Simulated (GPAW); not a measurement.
# Collinear magnetic orders of CoO with GPAW

Aim: find out whether CoO carries moments, and which collinear order costs least.

Program: GPAW 26.7.0. Level of theory: LDA with U = 2.8 eV on Co d; plane waves with GPAW's PAW setups, scalar-relativistic. Results are calculated unless marked as measured.

## Step 1: Starting point

It takes space group P6_3mc (No. 186, hexagonal). Conventional cell: a = 3.198 Å, b = 3.198 Å, c = 5.229 Å, α = 90.00°, β = 90.00°, γ = 120.00°. Nearest to Co lie 4 O at 1.92 to 1.97 Å. Nearest to O lie 4 Co at 1.92 to 1.97 Å. Farther neighbours and most contacts between anions are not listed.

The cell comes from a database of computed structures and need not be the stable phase.

The settings of this session are not all sound (see the inputs), so it shows what such settings give, not the properties of the crystal.

## Step 2: Run 1 (ferro ++)

Parallel moments need no larger cell; this start tests for a ferromagnetic state only. A Hubbard term is added for the open shell, at a value in common use.

order1.py reads:

```python
import json
import numpy as np
from ase import Atoms
from ase.parallel import paropen, parprint
from gpaw import GPAW

atoms = Atoms(['Co', 'Co', 'O', 'O'],
    cell=[[3.19764574, 0.0, 0.0],
         [-1.59882287, 2.76924245, 0.0],
         [0.0, 0.0, 5.22870971]],
    scaled_positions=[[0.0, 0.0, 0.00347414],
         [0.33333333, 0.66666667, 0.50336241],
         [0.0, 0.0, 0.37160885],
         [0.33333333, 0.66666667, 0.8715556]],
    pbc=True,
    magmoms=[3.0, 3.0, 0.0, 0.0])
atoms.calc = GPAW(mode={'name': 'pw', 'ecut': 700},
    xc='LDA',
    kpts={'size': (8, 8, 4), 'gamma': True},
    occupations={'name': 'fermi-dirac', 'width': 0.05},
    convergence={'density': 0.001, 'energy': 1e-05},
    maxiter=200,
    setups={'Co': ':d,2.8'},
    symmetry={'tolerance': 1e-4},
    txt='order1.txt')
e = atoms.get_potential_energy(force_consistent=True)
res = {'free_energy': e, 'energy_sigma0': atoms.get_potential_energy(), 'fermi_energy': atoms.calc.get_fermi_level()}
res['moments'] = atoms.get_magnetic_moments().tolist()
res['total'] = atoms.get_magnetic_moment()
parprint('site moments (muB):', np.round(res['moments'], 3))
parprint(f"total moment: {res['total']:.3f} muB")
parprint(f'free energy: {e:.6f} eV')
atoms.calc.write('order1.gpw')
with paropen('results.json', 'w') as f:
    json.dump(res, f)
```

Launch:

```bash
OMP_NUM_THREADS=1 mpirun -n 2 gpaw python order1.py > order1.log
```

The program printed:

```text
site moments (muB): [2.563 2.563 0.179 0.179]
total moment: 6.000 muB
free energy: -30.802756 eV

--- order1.txt ---
Input parameters:
  mode=PW(ecut=700),
  convergence={'density': 0.001, 'energy': 1e-05},
  kpts=MonkhorstPack(size=(8, 8, 4), gamma=True),
  maxiter=200,
  occupations=Occupations(name='fermi-dirac', width=0.05),
  setups={'Co': ':d,2.8'},
  symmetry=Symmetry(tolerance=0.0001),
  xc=XC(name='LDA')

Diagonalizing LCAO Hamiltonian
Converting LCAO to pw mode

         O

         Co

       O

       Co

Atoms  # Å, Bohr magnetons
|   | symbol |         x |        y |        z |    initial magnetic moments |
|---|--------|-----------|----------|----------|-----------------------------|
| 0 |     Co |  0.000000 | 0.000000 | 0.018165 | ( 0.0000,  0.0000,  3.0000) |
| 1 |     Co | -0.000000 | 1.846162 | 2.631936 | ( 0.0000,  0.0000,  3.0000) |
| 2 |      O |  0.000000 | 0.000000 | 1.943035 | ( 0.0000,  0.0000,  0.0000) |
| 3 |      O | -0.000000 | 1.846162 | 4.557111 | ( 0.0000,  0.0000,  0.0000) |

Unit cell  # Å
| periodic |         x |        y |        z |  lengths |     angles |
|----------|-----------|----------|----------|----------|------------|
|      yes |  3.197646 | 0.000000 | 0.000000 | 3.197646 |  90.000000 |
|      yes | -1.598823 | 2.769242 | 0.000000 | 3.197646 |  90.000000 |
|      yes |  0.000000 | 0.000000 | 5.228710 | 5.228710 | 120.000000 |

Number of symmetries: 6

BZ-sampling:
  Number of BZ points: 256
  Number of IBZ points: 35

  Monkhorst-Pack size: [8, 8, 4]
  Monkhorst-Pack shift: [0.0625, 0.0625, 0.125]

K-points  # in reciprocal-cell coordinates
|     |                                coordinates |     weight |
|-----|--------------------------------------------|------------|
|   0 | (  0.00000000,   0.00000000,   0.00000000) | 0.00390625 |
|   1 | (  0.00000000,   0.00000000,   0.25000000) | 0.00781250 |
|   2 | (  0.00000000,   0.00000000,   0.50000000) | 0.00390625 |
|   3 | (  0.12500000,   0.00000000,  -0.25000000) | 0.02343750 |
|   4 | (  0.12500000,   0.00000000,   0.00000000) | 0.02343750 |
|   5 | (  0.12500000,   0.00000000,   0.25000000) | 0.02343750 |
|   6 | (  0.12500000,   0.00000000,   0.50000000) | 0.02343750 |
|   7 | (  0.25000000,  -0.12500000,   0.00000000) | 0.02343750 |
|   8 | (  0.25000000,  -0.12500000,   0.25000000) | 0.04687500 |
|   9 | (  0.25000000,  -0.12500000,   0.50000000) | 0.02343750 |
| ... |                                            |            |
|  34 | (  0.50000000,   0.50000000,   0.50000000) | 0.01171875 |

Plane wave coefficients: 1964
Cutoff: 700.0 eV

Spin-components: 2 (collinear spins)
Bands:           26
Projectors:      22
Spin-degeneracy: 1
Datatype:        complex128

Parallelization:
  kpt:    2
  domain: 1
  band:   1

Density:
  Valence electrons: 30.0
  Components: 2
  Grid points: [20 20 32]
  Charge: 0.0  # |e|

Potential:
  Grid points: [20 20 32]

species:
  Co:
    name:    Cobalt
    Z:       27.0
    valence: 9
    core:    18
    charge:  0.0  # [|e|]
    Hubbard: {U: 2.8,  # eV
              l: 2,
              scale: True}
    compensation charges:
      type: gauss
      rc: 0.32  # [Å]
      lmax: 2
    cutoffs:
      filter: 1.87  # [Å]
      core: 2.55  # [Å]
    projectors
    | kind |    occ | energy [eV] | rcut [Å] |
    |------|--------|-------------|----------|
    |   4s |  2.000 |      -5.672 |    1.005 |
    |   4p |  0.000 |      -1.387 |    1.058 |
    |   3d |  7.000 |      -8.461 |    1.005 |
    |    s |        |      21.539 |    1.005 |
    |    p |        |      25.825 |    1.058 |
    |    d |        |      18.750 |    1.005 |

    Using partial waves for Co as LCAO basis

  O:
    name:    Oxygen
    Z:       8.0
    valence: 6
    core:    2
    charge:  0.0  # [|e|]
    compensation charges:
      type: gauss
      rc: 0.21  # [Å]
      lmax: 2
    cutoffs:
      filter: 1.17  # [Å]
      core: 0.83  # [Å]
    projectors
    | kind |    occ | energy [eV] | rcut [Å] |
    |------|--------|-------------|----------|
    |   2s |  2.000 |     -23.752 |    0.688 |
    |   2p |  4.000 |      -9.195 |    0.598 |
    |    s |        |       3.459 |    0.688 |
    |    p |        |      18.016 |    0.598 |
    |    d |        |       0.000 |    0.619 |

    Using partial waves for O as LCAO basis

Reference energy: -79732.349545  # eV

eigensolver:
  PPCG
  Converge bands: occupied
  niter=2

density mixing:
  MSR1-Mixer
  Pratt-step length: 0.05
  Maximum mixing coefficient: 0.75
  Old densities: 10
  SVD Regularization: 0.005
  Good broyden scale: 1.0
  Trust region scale: 1.0
  Backstep threshold: 4.0
  History deletion threshold: 6.0
  Fourier metric: weight=20.0, sigma=0.015

occupation numbers:
  Fermi-Dirac:
    width: 0.0500  # eV

poisson solver:
  ecut: 5600.0  # eV

xc functional:
  name: None

convergence criteria:
- Maximum integral of absolute [dens]ity change: 0.001 electrons / valence electron
- Maximum [total energy] change in last 3 cyles: 1e-05 eV / valence electron
- Maximum integral of absolute [eigenst]ate change: 4e-08 eV^2 / valence electron
maximum number of iterations: 200

SCF iterations
|iter     |      energy | eigst |  dens |  magmom |
|---------|-------------|-------|-------|---------|
|iter:   1|       0s |  -31.101859 | +0.23 |       |  +6.0041|
|iter:   2|       3s |  -30.585605 | -1.45 | -0.85 |  +6.0041|
|iter:   3|       5s |  -29.622718 | -1.32 | -0.90 |  +5.9999|
|iter:   4|       8s |  -30.503791 | -1.75 | -1.27 |  +6.0015|
|iter:   5|      10s |  -29.912113 | -1.88 | -0.93 |  +6.0008|
|iter:   6|      12s |  -30.384628 | -2.48 | -1.38 |  +6.0026|
|iter:   7|      15s |  -30.744139 | -2.53 | -1.67 |  +6.0019|
|iter:   8|      17s |  -30.785191 | -3.05 | -1.94 |  +6.0002|
|iter:   9|      19s |  -30.799983 | -3.76 | -2.16 |  +5.9998|
|iter:  10|      22s |  -30.801602 | -3.66 | -2.38 |  +5.9995|
|iter:  11|      24s |  -30.802631 | -4.33 | -2.63 |  +6.0000|
|iter:  12|      26s |  -30.802720 | -5.04 | -2.91 |  +6.0000|
|iter:  13|      28s |  -30.802717c| -5.95 | -3.17c|  +6.0000|
|iter:  14|      31s |  -30.802704c| -5.66 | -3.30c|  +6.0000|
|iter:  15|      33s |  -30.802703c| -6.27 | -3.73c|  +6.0000|
|iter:  16|      35s |  -30.802704c| -7.37 | -4.32c|  +6.0000|
|iter:  17|      36s |  -30.802704c| -7.45c| -4.59c|  +6.0000|

Converged in 17 steps
Energy contributions relative to reference atoms: (reference = -79732.349545)

Energy contributions:
  Kinetic:          68.942745
  Coulomb:         -60.298677
  Zero:              0.135758
  External:          0.000000
  Xc:              -39.582478
  Entropy:          -0.000104
  Spinorbit:         0.000000
  ----------------------------
  Free energy:     -30.802756
  Extrapolated:    -30.802704

dipole moment: (-10.547141, -14.127874, -12.587388)  # |e|*Ang

Total magnetic moment: (0.000000, 0.000000, 6.000000)

Local magnetic moments
|        x |        y |        z |
|----------|----------|----------|
| 0.000000 | 0.000000 | 2.562919 |  # Co   0
| 0.000000 | 0.000000 | 2.562912 |  # Co   1
| 0.000000 | 0.000000 | 0.179110 |  # O    2
| 0.000000 | 0.000000 | 0.179171 |  # O    3

Fermi level: 6.210
Eigenvalues  # (at kpt = [0.000, 0.000, 0.000])
| band index |      eig [eV] | occ [0-1] |      eig [eV] | occ [0-1] |
|------------|---------------|-----------|---------------|-----------|
|          0 |       -13.164 |     1.000 |       -12.717 |     1.000 |
|        ... |               |           |               |           |
|          7 |         0.091 |     1.000 |         1.887 |     1.000 |
|          8 |         2.439 |     1.000 |         4.598 |     1.000 |
|          9 |         2.665 |     1.000 |         4.603 |     1.000 |
|         10 |         2.666 |     1.000 |         5.410 |     1.000 |
|         11 |         2.896 |     1.000 |         5.420 |     1.000 |
|         12 |         2.896 |     1.000 |         6.900 |     0.000 |
|         13 |         5.088 |     1.000 |         7.536 |     0.000 |
|         14 |         5.088 |     1.000 |         8.814 |     0.000 |
|         15 |         5.897 |     0.998 |         8.820 |     0.000 |
|         16 |         5.989 |     0.988 |         9.767 |     0.000 |
|         17 |         5.989 |     0.988 |         9.966 |     0.000 |
|         18 |         6.357 |     0.050 |         9.974 |     0.000 |
|         19 |        11.515 |     0.000 |        12.152 |     0.000 |
|         20 |        13.224 |     0.000 |        14.257 |     0.000 |
|         21 |        19.486 |     0.000 |        20.284 |     0.000 |
|         22 |        19.486 |     0.000 |        20.284 |     0.000 |
|        ... |               |           |               |           |
|         25 |        20.778 |     0.000 |        21.384 |     0.000 |

Gap: 0.368 eV
Transition (v -> c):
  (s=0, k=0, n=17, [0.00, 0.00, 0.00]) -> (s=0, k=0, n=18, [0.00, 0.00, 0.00])
No difference between direct/indirect transitions
```

Elapsed: 43 s, on 2 MPI ranks of Arm Neoverse V1, shared host; peak memory 0.43 GiB.

Spin moment in the augmentation sphere by atom:

```tsv
atom	spin moment in the augmentation sphere (μB)
Co1	2.56
Co2	2.56
O3	0.18
O4	0.18
```

This step gave:

```
magnetization : 6 μB
final state   : ferromagnetic
```

After 17 cycles the largest moment stands at 2.56 μB.

## Step 3: Order 2, typed as antiferro +-

An opposed order shows whether the pairs that it reverses prefer unlike signs.

order2.py is the script of step 2 with these lines changed:

```diff
@@ -15,3 +15,3 @@
     pbc=True,
-    magmoms=[3.0, 3.0, 0.0, 0.0])
+    magmoms=[3.0, -3.0, 0.0, 0.0])
 atoms.calc = GPAW(mode={'name': 'pw', 'ecut': 700},
@@ -24,3 +24,3 @@
     symmetry={'tolerance': 1e-4},
-    txt='order1.txt')
+    txt='order2.txt')
 e = atoms.get_potential_energy(force_consistent=True)
@@ -32,3 +32,3 @@
 parprint(f'free energy: {e:.6f} eV')
-atoms.calc.write('order1.gpw')
+atoms.calc.write('order2.gpw')
 with paropen('results.json', 'w') as f:
```

Launch:

```bash
OMP_NUM_THREADS=1 mpirun -n 2 gpaw python order2.py > order2.log
```

The program printed:

```text
site moments (muB): [ 2.475 -2.475 -0.086  0.086]
total moment: 0.000 muB
free energy: -30.926417 eV

--- order2.txt ---
Input parameters:
  mode=PW(ecut=700),
  convergence={'density': 0.001, 'energy': 1e-05},
  kpts=MonkhorstPack(size=(8, 8, 4), gamma=True),
  maxiter=200,
  occupations=Occupations(name='fermi-dirac', width=0.05),
  setups={'Co': ':d,2.8'},
  symmetry=Symmetry(tolerance=0.0001),
  xc=XC(name='LDA')

Diagonalizing LCAO Hamiltonian
Converting LCAO to pw mode

         O

         Co

       O

       Co

Atoms  # Å, Bohr magnetons
|   | symbol |         x |        y |        z |    initial magnetic moments |
|---|--------|-----------|----------|----------|-----------------------------|
| 0 |     Co |  0.000000 | 0.000000 | 0.018165 | ( 0.0000,  0.0000,  3.0000) |
| 1 |     Co | -0.000000 | 1.846162 | 2.631936 | ( 0.0000,  0.0000, -3.0000) |
| 2 |      O |  0.000000 | 0.000000 | 1.943035 | ( 0.0000,  0.0000,  0.0000) |
| 3 |      O | -0.000000 | 1.846162 | 4.557111 | ( 0.0000,  0.0000,  0.0000) |

Unit cell  # Å
| periodic |         x |        y |        z |  lengths |     angles |
|----------|-----------|----------|----------|----------|------------|
|      yes |  3.197646 | 0.000000 | 0.000000 | 3.197646 |  90.000000 |
|      yes | -1.598823 | 2.769242 | 0.000000 | 3.197646 |  90.000000 |
|      yes |  0.000000 | 0.000000 | 5.228710 | 5.228710 | 120.000000 |

Number of symmetries: 6

BZ-sampling:
  Number of BZ points: 256
  Number of IBZ points: 35

  Monkhorst-Pack size: [8, 8, 4]
  Monkhorst-Pack shift: [0.0625, 0.0625, 0.125]

Plane wave coefficients: 1964
Cutoff: 700.0 eV

Spin-components: 2 (collinear spins)
Bands:           22
Projectors:      22
Spin-degeneracy: 1
Datatype:        complex128

Parallelization:
  kpt:    2
  domain: 1
  band:   1

Density:
  Valence electrons: 30.0
  Components: 2
  Grid points: [20 20 32]
  Charge: 0.0  # |e|

Potential:
  Grid points: [20 20 32]

[... setups left out ...]
Reference energy: -79732.349545  # eV

eigensolver:
  PPCG
  Converge bands: occupied
  niter=2

density mixing:
  MSR1-Mixer
  Pratt-step length: 0.05
  Maximum mixing coefficient: 0.75
  Old densities: 10
  SVD Regularization: 0.005
  Good broyden scale: 1.0
  Trust region scale: 1.0
  Backstep threshold: 4.0
  History deletion threshold: 6.0
  Fourier metric: weight=20.0, sigma=0.015

occupation numbers:
  Fermi-Dirac:
    width: 0.0500  # eV

poisson solver:
  ecut: 5600.0  # eV

xc functional:
  name: None

convergence criteria:
- Maximum integral of absolute [dens]ity change: 0.001 electrons / valence electron
- Maximum [total energy] change in last 3 cyles: 1e-05 eV / valence electron
- Maximum integral of absolute [eigenst]ate change: 4e-08 eV^2 / valence electron
maximum number of iterations: 200

SCF iterations
|iter     |      energy | eigst |  dens |  magmom |
|---------|-------------|-------|-------|---------|
|iter:   1|       0s |  -30.780289 | +0.21 |       |  -0.0000|
|iter:   2|       2s |  -30.342243 | -1.37 | -0.86 |  +0.0001|
|iter:   3|       3s |  -29.804026 | -1.10 | -0.90 |  -0.0052|
|iter:   4|       5s |  -30.442521 | -1.69 | -1.26 |  +0.0233|
|iter:   5|       7s |  -30.660406 | -1.83 | -1.46 |  +0.0051|
|iter:   6|       9s |  -30.906791 | -1.93 | -1.61 |  -0.0109|
|iter:   7|      11s |  -30.918927 | -3.05 | -2.14 |  -0.0069|
|iter:   8|      13s |  -30.923834 | -3.58 | -2.36 |  -0.0028|
|iter:   9|      15s |  -30.926009 | -3.49 | -2.56 |  +0.0035|
|iter:  10|      17s |  -30.926275 | -4.57 | -3.01c|  +0.0017|
|iter:  11|      18s |  -30.926370 | -5.03 | -3.35c|  +0.0003|
|iter:  12|      20s |  -30.926390c| -5.56 | -3.46c|  -0.0004|
|iter:  13|      22s |  -30.926409c| -6.16 | -3.67c|  -0.0002|
|iter:  14|      24s |  -30.926411c| -6.41 | -4.01c|  +0.0000|
|iter:  15|      25s |  -30.926411c| -7.59c| -4.67c|  +0.0000|

Converged in 15 steps
Energy contributions relative to reference atoms: (reference = -79732.349545)

Energy contributions:
  Kinetic:          67.198642
  Coulomb:         -59.048203
  Zero:              0.137044
  External:          0.000000
  Xc:              -39.213888
  Entropy:          -0.000012
  Spinorbit:         0.000000
  ----------------------------
  Free energy:     -30.926417
  Extrapolated:    -30.926411

dipole moment: (-10.553828, -14.123247, -12.583571)  # |e|*Ang

Total magnetic moment: (0.000000, 0.000000, 0.000032)

Local magnetic moments
|        x |        y |         z |
|----------|----------|-----------|
| 0.000000 | 0.000000 |  2.475427 |  # Co   0
| 0.000000 | 0.000000 | -2.475458 |  # Co   1
| 0.000000 | 0.000000 | -0.085864 |  # O    2
| 0.000000 | 0.000000 |  0.085883 |  # O    3

Fermi level: 6.269
Eigenvalues  # (at kpt = [0.000, 0.000, 0.000])
| band index |      eig [eV] | occ [0-1] |      eig [eV] | occ [0-1] |
|------------|---------------|-----------|---------------|-----------|
|          0 |       -13.007 |     1.000 |       -13.008 |     1.000 |
|        ... |               |           |               |           |
|          7 |         1.632 |     1.000 |         1.636 |     1.000 |
|          8 |         3.101 |     1.000 |         3.101 |     1.000 |
|          9 |         3.101 |     1.000 |         3.101 |     1.000 |
|         10 |         4.275 |     1.000 |         4.275 |     1.000 |
|         11 |         4.675 |     1.000 |         4.675 |     1.000 |
|         12 |         4.682 |     1.000 |         4.682 |     1.000 |
|         13 |         5.746 |     1.000 |         5.746 |     1.000 |
|         14 |         5.748 |     1.000 |         5.748 |     1.000 |
|         15 |         6.589 |     0.002 |         6.588 |     0.002 |
|         16 |         8.817 |     0.000 |         8.817 |     0.000 |
|         17 |         9.423 |     0.000 |         9.422 |     0.000 |
|         18 |         9.432 |     0.000 |         9.430 |     0.000 |
|         19 |        11.838 |     0.000 |        11.838 |     0.000 |
|         20 |        13.716 |     0.000 |        13.716 |     0.000 |
|         21 |        19.828 |     0.000 |        19.828 |     0.000 |

Gap: 0.742 eV
Transition (v -> c):
  (s=1, k=2, n=14, [0.00, 0.00, 0.50]) -> (s=1, k=0, n=15, [0.00, 0.00, 0.00])
Direct/indirect transitions are different
Direct gap: 0.840 eV
Transition at: (s=1, k=0, n=14, [0.00, 0.00, 0.00])
```

Run time: 32 s. Hardware: 2 MPI ranks; peak memory 0.42 GiB.

Spin moment in the augmentation sphere by atom:

```tsv
atom	spin moment in the augmentation sphere (μB)
Co1	2.48
Co2	-2.48
O3	-0.09
O4	0.09
```

Read from the output:

- magnetization: 0 μB
- final state: antiferromagnetic

It lies 61.8 meV a seeded atom under the first start, and its largest moment is 2.48 μB against 2.56 μB.

(Continued in part 2 of 2.)

[Logs and program files are shortened in this print: banners, set-up blocks, solver, clock and traceback lines can be left out without a mark of their own.]

[Logs are printed without paths, hosts, clocks, repeated set-up lines and the standing remarks that a program may print on its own settings, such as how far it seeks lower states.]

[Hosts, paths, dates, database ids (printed as entryN), source tags and the programs' standing remarks are cut or masked in the printed files.]

[Where a cell is said to come from a database of computed structures, the database is the Materials Project.]
